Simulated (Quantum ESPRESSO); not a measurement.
# SiC (Moissanite 3C): phonons by level of theory

Aim: how far do the phonons of SiC (Moissanite 3C) hang on the functional and the potentials?

Calculated with Quantum ESPRESSO 7.5; DFT LDA, scalar-relativistic, plane waves, PseudoDojo norm-conserving pseudopotentials.

The experiments to compare with:

“On melting of silicon carbide under pressure” (2012, arxiv:1210.3244) quotes from earlier work for SiC, 3C polytype (zincblende) (single crystals from silicon oxide and carbon black reaction at 2800 K, annealed in air): lattice constant a (a of cubic 3C-SiC starting crystals) 4.357 Å [Starting-material characterisation; no method, uncertainty or temperature given].

For SiC, 3C (beta, cubic zinc blende) (literature average; scatter up to 0.2), “Infrared properties of SiC particles” (1999, arxiv:astro-ph/9903031) quotes earlier work: ε∞ (high-frequency dielectric constant) 6.49 [average of published experimental values; polytype label garbled in the row, 3C inferred …].

For SiC, beta-SiC (3C, zinc blende) (near-stoichiometric polycrystalline SiC fibers (Hi-S, SA, Sylramic; C/Si below 1.1), cross sections, 300 K), “Non-Destructive Mechanical Characterization of Sic Fibers by Raman Spectroscopy” (2007, arxiv:cond-mat/0701342) gives, by micro-Raman backscattering, 514.5 nm: Raman mode (TO at Gamma (degenerate TO1/TO2), approximate peak position) about 796 cm⁻¹ [polymer-derived SiC fibers with excess carbon and stacking disorder; satellite line near …].

For SiC, 3C (zinc blende) (high-purity CVD 3C-SiC wafer, 292 K), “Optical properties of silicon carbide for astrophysical applications I. New laboratory infrared reflectance spectra and optical constants” (2008, arxiv:0803.1210) gives, by FTIR reflectance, classical dispersion analysis: infrared mode (TO at Gamma) about 797.5 cm⁻¹ [TO position from reflectance band and dispersion fit; imperfect surface polish].

This is a report of a sequence of runs, with most program output left out.

## Step 1: Set-up

The structure is cubic, space group F-43m (No. 216). Conventional cell: a = 4.358 Å, b = 4.358 Å, c = 4.358 Å, α = 90.00°, β = 90.00°, γ = 90.00°. Nearest to Si lie 4 C at 1.89 Å. C has 4 Si at 1.89 Å nearest. Farther neighbours are not listed.

## Step 2: A first look

A cheap run with smearing and empty bands tells whether the crystal has a gap, which decides between fixed occupations and smearing later on.

probe.in

```
&control
   calculation = 'scf'
   prefix = 'x'
   outdir = './tmp'
   pseudo_dir = './pseudo'
   tprnfor = .true.
   tstress = .true.
   verbosity = 'high'
/
&system
   ibrav = 0
   nat = 2
   ntyp = 2
   ecutwfc = 82.0
   occupations = 'smearing'
   smearing = 'gaussian'
   degauss = 0.01
/
&electrons
   conv_thr = 1.0d-07
   mixing_beta = 0.7
   electron_maxstep = 100
/
ATOMIC_SPECIES
 Si     28.0850  Si.upf
 C      12.0110  C.upf
CELL_PARAMETERS angstrom
    -2.179000000    0.000000000    2.179000000
     0.000000000    2.179000000    2.179000000
    -2.179000000    2.179000000    0.000000000
ATOMIC_POSITIONS crystal
 Si     0.000000000   0.000000000   0.000000000
 C      0.250000000   0.250000000   0.250000000
K_POINTS automatic
 8 8 8 0 0 0
```

On the command line:

```sh
> OMP_NUM_THREADS=1 mpirun -n 4 pw.x -nk 4 -in probe.in > probe.out
```

It took 2.7 s on 4 MPI ranks of AMD EPYC 7B13 (Zen 3), shared host.

This step gave:

- volume per atom: 10.35 Å³
- pressure: -4.953 GPa
- gap on the k-mesh: 1.328 eV

A gap of 1.3 eV opens on this mesh, so the crystal is taken as an insulator; the start stands at -5.0 GPa.

## Step 3: Relaxing the cell and atoms

The relaxation runs at a cutoff a fifth above that of the response, since stress converges more slowly with the basis than frequencies do. Forces and stress are brought to rest with tight thresholds.

relax.in

```
&control
   calculation = 'vc-relax'
   prefix = 'x'
   outdir = './tmp'
   pseudo_dir = './pseudo'
   tprnfor = .true.
   tstress = .true.
   forc_conv_thr = 2.0d-05
   etot_conv_thr = 1.0d-07
   nstep = 40
/
&system
   ibrav = 0
   nat = 2
   ntyp = 2
   ecutwfc = 98
   occupations = 'fixed'
   nbnd = 6
/
&electrons
   conv_thr = 1.0d-11
   mixing_beta = 0.7
   electron_maxstep = 100
/
&ions
/
&cell
   press_conv_thr = 0.2
/
ATOMIC_SPECIES
 Si     28.0850  Si.upf
 C      12.0110  C.upf
CELL_PARAMETERS angstrom
    -2.179000000    0.000000000    2.179000000
     0.000000000    2.179000000    2.179000000
    -2.179000000    2.179000000    0.000000000
ATOMIC_POSITIONS crystal
 Si     0.000000000   0.000000000   0.000000000
 C      0.250000000   0.250000000   0.250000000
K_POINTS automatic
 10 10 10 0 0 0
```

On the command line:

```sh
> OMP_NUM_THREADS=1 mpirun -n 4 pw.x -nk 4 -in relax.in > relax.out
```

Elapsed: 15 s, on 4 MPI ranks; 61 s of CPU time.

Relaxation path:

| step | energy less that of the first step (eV) | largest force (eV/Å) | pressure (GPa) | volume (Å³) |
| --- | --- | --- | --- | --- |
| 1 | 0.0000 | 0.0000 | -4.89 | 20.69 |
| 2 | -0.0070 | 0.0000 | 0.61 | 20.18 |
| 3 | -0.0071 | 0.0000 | -0.02 | 20.24 |
| 4 | -0.0071 | 0.0000 | 0.00 | 20.23 |
| 5 | -0.0071 | 0.0000 | 0.00 | 20.23 |

| conventional cell, symmetrised | before | after | change |
| --- | --- | --- | --- |
| a (Å) | 4.358 | 4.326 | -0.7 % |
| b (Å) | 4.358 | 4.326 | -0.7 % |
| c (Å) | 4.358 | 4.326 | -0.7 % |
| volume (Å³/atom) | 10.35 | 10.12 | -2.2 % |

The relaxed structure:

```xyz
2
Lattice="-2.1628 0.0000 2.1628 0.0000 2.1628 2.1628 -2.1628 2.1628 0.0000" Properties=species:S:1:pos:R:3 pbc="T T T"
Si    0.0000    0.0000    0.0000
C    -1.0814    1.0814    1.0814
```

The last row of the table of steps is pw.x's closing run on a basis chosen anew for the final cell, so its energy can jump.

This step gave:

* volume per atom: 10.12 Å³
* pressure: 0.004 GPa
* gap on the k-mesh: 1.311 eV

The volume changes by -2.2 % from the cell with which this run began.

## Step 4: Self-consistent run for the response

The response is built on this ground state, so it is converged far tighter than an energy would need. With a gap, occupations are fixed, which also allows the response to an electric field.

scf.in

```
&control
   calculation = 'scf'
   prefix = 'x'
   outdir = './tmp'
   pseudo_dir = './pseudo'
   tprnfor = .true.
   tstress = .true.
/
&system
   ibrav = 0
   nat = 2
   ntyp = 2
   ecutwfc = 82.0
   occupations = 'fixed'
   nbnd = 6
/
&electrons
   conv_thr = 1.0d-12
   mixing_beta = 0.7
   electron_maxstep = 100
/
ATOMIC_SPECIES
 Si     28.0850  Si.upf
 C      12.0110  C.upf
CELL_PARAMETERS angstrom
    -2.162793328    0.000000000    2.162793328
     0.000000000    2.162793328    2.162793328
    -2.162793328    2.162793328    0.000000000
ATOMIC_POSITIONS crystal
 Si     0.000000000   0.000000000   0.000000000
 C      0.250000000   0.250000000   0.250000000
K_POINTS automatic
 12 12 12 0 0 0
```

On the command line:

```sh
> OMP_NUM_THREADS=1 mpirun -n 4 pw.x -nk 4 -in scf.in > scf.out
```

Run time: 5.7 s. Hardware: 4 MPI ranks; 22 s of CPU time.

Read from the output:

| Quantity | Value |
| --- | --- |
| pressure | -0.07000 GPa |

The cell stands at -0.070 GPa, close enough for phonons.

## Step 5: Zone-centre response

At q = 0 one unit cell holds all displacements; symmetry groups them into irreducible representations that are solved one by one. The response to a field gives ε∞ and the Born charges, which polar modes need.

ph.in

```
phonons
&inputph
   prefix = 'x'
   outdir = './tmp'
   fildyn = 'g.dyn'
   tr2_ph = 1.0d-18
   epsil = .true.
/
0.000000000000 0.000000000000 0.000000000000
```

On the command line:

```sh
> OMP_NUM_THREADS=1 mpirun -n 4 ph.x -nk 4 -in ph.in > ph.out
```

It took 35 s on 4 MPI ranks; 2.3 min of CPU time.

Read from the output:

```
miss of the charge sum rule                                       : 0.001460 e
largest acoustic frequency at the zone centre before the sum rule : 0.64 cm⁻¹
highest optical zone-centre mode (no LO-TO term)                  : 798.1 cm⁻¹
lowest optical zone-centre mode                                   : 798.1 cm⁻¹
mean high-frequency dielectric constant                           : 6.879
largest Born charge in size (third of the trace)                  : 2.723 e
```

Born charge (rows field, columns displacement), before the sum rule (e), principal values of the symmetric part by kind of site:

| atom | atoms with these values | low | middle | high | mean |
| --- | --- | --- | --- | --- | --- |
| Si1 | 1 | 2.72 | 2.72 | 2.72 | 2.72 |
| C2 | 1 | -2.72 | -2.72 | -2.72 | -2.72 |

In full for C2:

```
-2.72  0.00  0.00
 0.00 -2.72  0.00
 0.00  0.00 -2.72
```

High-frequency dielectric tensor:

```
6.88 0.00 0.00
0.00 6.88 0.00
0.00 0.00 6.88
```

The acoustic modes at Γ come out as far as 0.6 cm⁻¹ from zero, where they should vanish, a small numerical error; the Born charges miss their sum rule by 0.0015 e, which is good.

## Step 6: Zone-centre analysis

A rigid shift of the crystal must cost nothing, but grids and finite bases break this; the acoustic sum rule is imposed before the matrix is diagonalised again. With Born charges the intensities follow, and the static dielectric tensor.

dynmat.in

```
&input
   fildyn = 'g.dyn'
   asr = 'simple'
   fileig = 'dynmat.eig'
   lperm = .true.
/
```

On the command line:

```sh
> dynmat.x -in dynmat.in > dynmat.out
```

It took 0.6 s on 1 thread.

Numbers from this step:

| Item | Value |
| --- | --- |
| mean static dielectric constant | 10.24 |

Unit eigenvectors of the mass-weighted matrix after the sum rule; no LO-TO term. The modes at Γ (shares of kinetic energy by element, %):

| mode | frequency (cm⁻¹) | symmetry | Si % | C % |
| --- | --- | --- | --- | --- |
| 1 | 0.0 | acoustic | 70 | 30 |
| 2 | 0.0 | acoustic | 70 | 30 |
| 3 | 0.0 | acoustic | 70 | 30 |
| 4 | 798.1 | T2 | 30 | 70 |
| 5 | 798.1 | T2 | 30 | 70 |
| 6 | 798.1 | T2 | 30 | 70 |

Displacements in mode 5 (798.1 cm⁻¹), the largest set to 1:
```
Si1  0.00  0.00 -0.43
C2   0.00  0.00  1.00
```

Degenerate modes summed, no LO-TO term. Infrared lines, with heights relative to the strongest:

| position (cm⁻¹) | lines merged | label | IR intensity, relative |
| --- | --- | --- | --- |
| 798 | 3 | T2 | 100 |

Static dielectric tensor (ions relaxed, fixed cell):

```
10.24  0.00  0.00
 0.00 10.24  0.00
 0.00  0.00 10.24
```

The rule moves no optical mode by more than 0.1 cm⁻¹.

## Step 7: Modes along a direction of q (1 0 0)

A longitudinal polar mode sets up a macroscopic field that stiffens it; the term hangs on the direction from which q goes to zero.

dynmat.in

```
&input
   fildyn = 'g.dyn'
   asr = 'simple'
   fileig = 'dynmat.eig'
   q(1) = 1.0
   q(2) = 0.0
   q(3) = 0.0
/
```

On the command line:

```sh
> dynmat.x -in dynmat.in > dynmat.out
```

Elapsed: 0.6 s, on 1 thread.

Read from the output:

- highest mode moved by the LO-TO term: 973.9 cm⁻¹

Zone-centre frequencies as printed; negative means imaginary. Modes:

| mode | frequency (cm⁻¹) |
| --- | --- |
| 1 | 0 |
| 2 | 0 |
| 3 | 0 |
| 4 | 798.1 |
| 5 | 798.1 |
| 6 | 973.9 |

The field moves one mode, from 798 to 974 cm⁻¹; the others stay.

## Step 8: Relaxing the cell and atoms, PBE, PseudoDojo NC

Each level has its own equilibrium cell, and frequencies belong to that cell.

The potential files change with the level, under the same file names as before.

This step: DFT PBE, scalar-relativistic, plane waves, PseudoDojo norm-conserving pseudopotentials (Quantum ESPRESSO 7.5).

Edit relax.in of step 3 so:

```diff
@@ -33,5 +33,5 @@
 CELL_PARAMETERS angstrom
-    -2.179000000    0.000000000    2.179000000
-     0.000000000    2.179000000    2.179000000
-    -2.179000000    2.179000000    0.000000000
+    -2.162793328    0.000000000    2.162793328
+     0.000000000    2.162793328    2.162793328
+    -2.162793328    2.162793328    0.000000000
 ATOMIC_POSITIONS crystal
```

On the command line:

```sh
> OMP_NUM_THREADS=1 mpirun -n 4 pw.x -nk 4 -in relax.in > relax.out
```

Wall time 16 s (4 MPI ranks).

Step by step:

| step | energy less that of the first step (eV) | largest force (eV/Å) | pressure (GPa) | volume (Å³) |
| --- | --- | --- | --- | --- |
| 1 | 0.0000 | 0.0000 | 8.53 | 20.23 |
| 2 | -0.0195 | 0.0000 | -1.20 | 21.13 |
| 3 | -0.0199 | 0.0000 | -0.06 | 21.01 |
| 4 | -0.0199 | 0.0000 | 0.00 | 21.01 |
| 5 | -0.0199 | 0.0000 | 0.00 | 21.01 |

| conventional cell, symmetrised | before | after | change |
| --- | --- | --- | --- |
| a (Å) | 4.326 | 4.380 | +1.3 % |
| b (Å) | 4.326 | 4.380 | +1.3 % |
| c (Å) | 4.326 | 4.380 | +1.3 % |
| volume (Å³/atom) | 10.12 | 10.50 | +3.8 % |

Final coordinates:

```cif
data_structure
_symmetry_space_group_name_H-M 'P 1'
_symmetry_Int_Tables_number 1
_cell_length_a 3.0971
_cell_length_b 3.0971
_cell_length_c 3.0971
_cell_angle_alpha 60.000
_cell_angle_beta 60.000
_cell_angle_gamma 60.000
_cell_volume 21.01
loop_
_atom_site_label
_atom_site_type_symbol
_atom_site_fract_x
_atom_site_fract_y
_atom_site_fract_z
_atom_site_occupancy
Si1 Si 0.00000 0.00000 0.00000 1
C2 C 0.25000 0.25000 0.25000 1
```

This step gave:

```
volume per atom   : 10.50 Å³
pressure          : 0 GPa
gap on the k-mesh : 1.376 eV
```

The volume changes by +3.8 % from the cell with which this run began.

## Step 9: Ground state, PBE, PseudoDojo NC

Edit scf.in of step 4 so:

```diff
@@ -25,5 +25,5 @@
 CELL_PARAMETERS angstrom
-    -2.162793328    0.000000000    2.162793328
-     0.000000000    2.162793328    2.162793328
-    -2.162793328    2.162793328    0.000000000
+    -2.189959339    0.000000000    2.189959339
+     0.000000000    2.189959339    2.189959339
+    -2.189959339    2.189959339    0.000000000
 ATOMIC_POSITIONS crystal
```

On the command line:

```sh
> OMP_NUM_THREADS=1 mpirun -n 4 pw.x -nk 4 -in scf.in > scf.out
```

The job ended after 6.5 s (4 MPI ranks; 25 s of CPU time).

This step gave:

| Quantity | Value |
| --- | --- |
| pressure | -0.066 GPa |

## Step 10: Linear response at Γ, PBE, PseudoDojo NC

It starts from a fresh copy of the ground state of step 9.

ph.in is that of step 5.

On the command line:

```sh
> OMP_NUM_THREADS=1 mpirun -n 4 ph.x -nk 4 -in ph.in > ph.out
```

Run time: 39 s. Hardware: 4 MPI ranks; 2.6 min of CPU time.

Numbers from this step:

```yaml
miss_of_the_charge_sum_rule: 0.001330 e
largest_acoustic_frequency_at_the_zone_centre_before_the_sum_rule: -1.6 cm⁻¹
highest_optical_zone_centre_mode_no_lo_to_term: 777.0 cm⁻¹
lowest_optical_zone_centre_mode: 777.0 cm⁻¹
mean_high_frequency_dielectric_constant: 6.965
largest_born_charge_in_size_third_of_the_trace: 2.690 e
```

Born charge (rows field, columns displacement), before the sum rule (e), principal values of the symmetric part by kind of site:

| atom | atoms with these values | low | middle | high | mean |
| --- | --- | --- | --- | --- | --- |
| Si1 | 1 | 2.69 | 2.69 | 2.69 | 2.69 |
| C2 | 1 | -2.69 | -2.69 | -2.69 | -2.69 |

In full for Si1:

```
2.69 0.00 0.00
0.00 2.69 0.00
0.00 0.00 2.69
```

The acoustic modes at Γ come out as far as 1.6 cm⁻¹ from zero, where they should vanish, a small numerical error; the Born charges miss their sum rule by 0.0013 e, which is good.

## Step 11: Modes with the sum rule, PBE, PseudoDojo NC

dynmat.in

```
&input
   fildyn = 'g.dyn'
   asr = 'simple'
   fileig = 'dynmat.eig'
   lperm = .true.
/
```

On the command line:

```sh
> dynmat.x -in dynmat.in > dynmat.out
```

It took 0.59 s on 1 thread.

Read from the output:

```yaml
mean_static_dielectric_constant: 10.30
```

Unit eigenvectors of the mass-weighted matrix after the sum rule; no LO-TO term. The modes at Γ (shares of kinetic energy by element, %):

| mode | frequency (cm⁻¹) | symmetry | Si % | C % |
| --- | --- | --- | --- | --- |
| 1 | 0.0 | acoustic | 70 | 30 |
| 2 | 0.0 | acoustic | 70 | 30 |
| 3 | 0.0 | acoustic | 70 | 30 |
| 4 | 777.0 | T2 | 30 | 70 |
| 5 | 777.0 | T2 | 30 | 70 |
| 6 | 777.0 | T2 | 30 | 70 |

With PBE and PseudoDojo NC the highest optical mode lies at 777 cm⁻¹, -2.6 % from the first level, in a cell 3.8 % larger.

## Step 12: A frozen mode, PBE, PseudoDojo NC

The atoms are moved along one mode, by 0.015 Å at most in any Cartesian component, and the restoring forces give its frequency without the response code: a check of the response kernel of this functional.

frozen.in

```
&control
   calculation = 'scf'
   prefix = 'x'
   outdir = './tmp'
   pseudo_dir = './pseudo'
   tprnfor = .true.
/
&system
   ibrav = 0
   nat = 2
   ntyp = 2
   ecutwfc = 82.0
   occupations = 'fixed'
   nbnd = 6
/
&electrons
   conv_thr = 1.0d-11
   mixing_beta = 0.7
   electron_maxstep = 100
/
ATOMIC_SPECIES
 Si     28.0850  Si.upf
 C      12.0110  C.upf
CELL_PARAMETERS angstrom
    -2.189959339    0.000000000    2.189959339
     0.000000000    2.189959339    2.189959339
    -2.189959339    2.189959339    0.000000000
ATOMIC_POSITIONS crystal
 Si     0.001464635  -0.001464635  -0.001464635
 C      0.246575279   0.253424721   0.253424721
K_POINTS automatic
 12 12 12 0 0 0
```

On the command line:

```sh
> OMP_NUM_THREADS=1 mpirun -n 4 pw.x -nk 4 -in frozen.in > frozen.out
```

Elapsed: 11 s, on 4 MPI ranks.

This step gave:

| Quantity | Value |
| --- | --- |
| gap on the k-mesh | 1.275 eV |
| frequency from the forces | 776.8 cm⁻¹ |
| frequency from linear response | 777 cm⁻¹ |

The forces give 776.8 cm⁻¹ against 777.0 cm⁻¹ from linear response after the sum rule.

## Step 13: Relaxing the cell and atoms, Wu-Cohen GGA, GBRV ultrasoft

The potential files change with the level, under the same file names as before; they were made for another functional, which input_dft overrides.

This step: DFT Wu-Cohen GGA, scalar-relativistic, plane waves, GBRV ultrasoft pseudopotentials (Quantum ESPRESSO 7.5).

Edit relax.in of step 8 so:

```diff
@@ -15,3 +15,5 @@
    ntyp = 2
-   ecutwfc = 98
+   ecutwfc = 54
+   ecutrho = 324.0
+   input_dft = 'wc'
    occupations = 'fixed'
```

On the command line:

```sh
> OMP_NUM_THREADS=1 mpirun -n 4 pw.x -nk 4 -in relax.in > relax.out
```

Run time: 8.6 s. Hardware: 4 MPI ranks.

Step by step:

| step | energy less that of the first step (eV) | largest force (eV/Å) | pressure (GPa) | volume (Å³) |
| --- | --- | --- | --- | --- |
| 1 | 0.0000 | 0.0000 | 6.33 | 20.23 |
| 2 | -0.0105 | 0.0000 | -1.04 | 20.89 |
| 3 | -0.0108 | 0.0000 | -0.04 | 20.80 |
| 4 | -0.0108 | 0.0000 | 0.00 | 20.79 |
| 5 | -0.0109 | 0.0000 | 0.00 | 20.79 |

| conventional cell, symmetrised | before | after | change |
| --- | --- | --- | --- |
| a (Å) | 4.326 | 4.365 | +0.9 % |
| b (Å) | 4.326 | 4.365 | +0.9 % |
| c (Å) | 4.326 | 4.365 | +0.9 % |
| volume (Å³/atom) | 10.12 | 10.40 | +2.8 % |

The relaxed structure:

```xyz
2
Lattice="-2.1826 0.0000 2.1826 0.0000 2.1826 2.1826 -2.1826 2.1826 0.0000" Properties=species:S:1:pos:R:3 pbc="T T T"
Si    0.0000    0.0000    0.0000
C    -1.0913    1.0913    1.0913
```

This step gave:

| Quantity | Value |
| --- | --- |
| volume per atom | 10.40 Å³ |
| pressure | 0.002 GPa |
| gap on the k-mesh | 1.261 eV |

The volume changes by +2.8 % from the cell with which this run began.

## Step 14: Self-consistent run for the response, Wu-Cohen GGA, GBRV ultrasoft

Edit scf.in of step 9 so:

```diff
@@ -12,3 +12,5 @@
    ntyp = 2
-   ecutwfc = 82.0
+   ecutwfc = 45.0
+   ecutrho = 270.0
+   input_dft = 'wc'
    occupations = 'fixed'
@@ -25,5 +27,5 @@
 CELL_PARAMETERS angstrom
-    -2.189959339    0.000000000    2.189959339
-     0.000000000    2.189959339    2.189959339
-    -2.189959339    2.189959339    0.000000000
+    -2.182606685    0.000000000    2.182606685
+     0.000000000    2.182606685    2.182606685
+    -2.182606685    2.182606685    0.000000000
 ATOMIC_POSITIONS crystal
```

On the command line:

```sh
> OMP_NUM_THREADS=1 mpirun -n 4 pw.x -nk 4 -in scf.in > scf.out
```

The job ended after 2.7 s (4 MPI ranks; 10 s of CPU time).

Read from the output:

```yaml
pressure: -0.09100 GPa
```

## Step 15: Zone-centre response, Wu-Cohen GGA, GBRV ultrasoft

It starts from a fresh copy of the ground state of step 14.

ph.in is that of step 10.

On the command line:

```sh
> OMP_NUM_THREADS=1 mpirun -n 4 ph.x -nk 4 -in ph.in > ph.out
```

Wall time 17 s (4 MPI ranks); 67 s of CPU time.

Read from the output:

| Quantity | Value |
| --- | --- |
| miss of the charge sum rule | 0.002420 e |
| largest acoustic frequency at the zone centre before the sum rule | 1.46 cm⁻¹ |
| highest optical zone-centre mode (no LO-TO term) | 784.6 cm⁻¹ |
| lowest optical zone-centre mode | 784.6 cm⁻¹ |
| mean high-frequency dielectric constant | 7.071 |
| largest Born charge in size (third of the trace) | 2.717 e |

Born charge (rows field, columns displacement), before the sum rule (e), principal values of the symmetric part by kind of site:

| atom | atoms with these values | low | middle | high | mean |
| --- | --- | --- | --- | --- | --- |
| Si1 | 1 | 2.71 | 2.71 | 2.71 | 2.71 |
| C2 | 1 | -2.72 | -2.72 | -2.72 | -2.72 |

In full for Si1:

```
2.71 0.00 0.00
0.00 2.71 0.00
0.00 0.00 2.71
```

The acoustic modes at Γ come out as far as 1.5 cm⁻¹ from zero, where they should vanish, a small numerical error; the Born charges miss their sum rule by 0.0024 e, which is good.

## Step 16: Modes with the sum rule, Wu-Cohen GGA, GBRV ultrasoft

dynmat.in is that of step 11.

On the command line:

```sh
> dynmat.x -in dynmat.in > dynmat.out
```

Elapsed: 0.59 s, on 1 thread.

Read from the output:

| Quantity | Value |
| --- | --- |
| mean static dielectric constant | 10.44 |

Unit eigenvectors of the mass-weighted matrix after the sum rule; no LO-TO term. The modes at Γ (shares of kinetic energy by element, %):

| mode | frequency (cm⁻¹) | symmetry | Si % | C % |
| --- | --- | --- | --- | --- |
| 1 | 0.0 | acoustic | 70 | 30 |
| 2 | 0.0 | acoustic | 70 | 30 |
| 3 | 0.0 | acoustic | 70 | 30 |
| 4 | 784.6 | T2 | 30 | 70 |
| 5 | 784.6 | T2 | 30 | 70 |
| 6 | 784.6 | T2 | 30 | 70 |

With Wu-Cohen GGA and GBRV ultrasoft the highest optical mode lies at 785 cm⁻¹, -1.7 % from the first level, in a cell 2.8 % larger.

(Part 1 of 2 ends here.)

[Host names and launcher messages were left out of these logs when they were recorded.]

[Logs are printed without paths, hosts, clocks, repeated set-up lines and the standing remarks that a program may print on its own settings, such as how far it seeks lower states.]

[Hosts, paths, dates, database ids (printed as entryN), source tags and the programs' standing remarks are cut or masked in the printed files.]
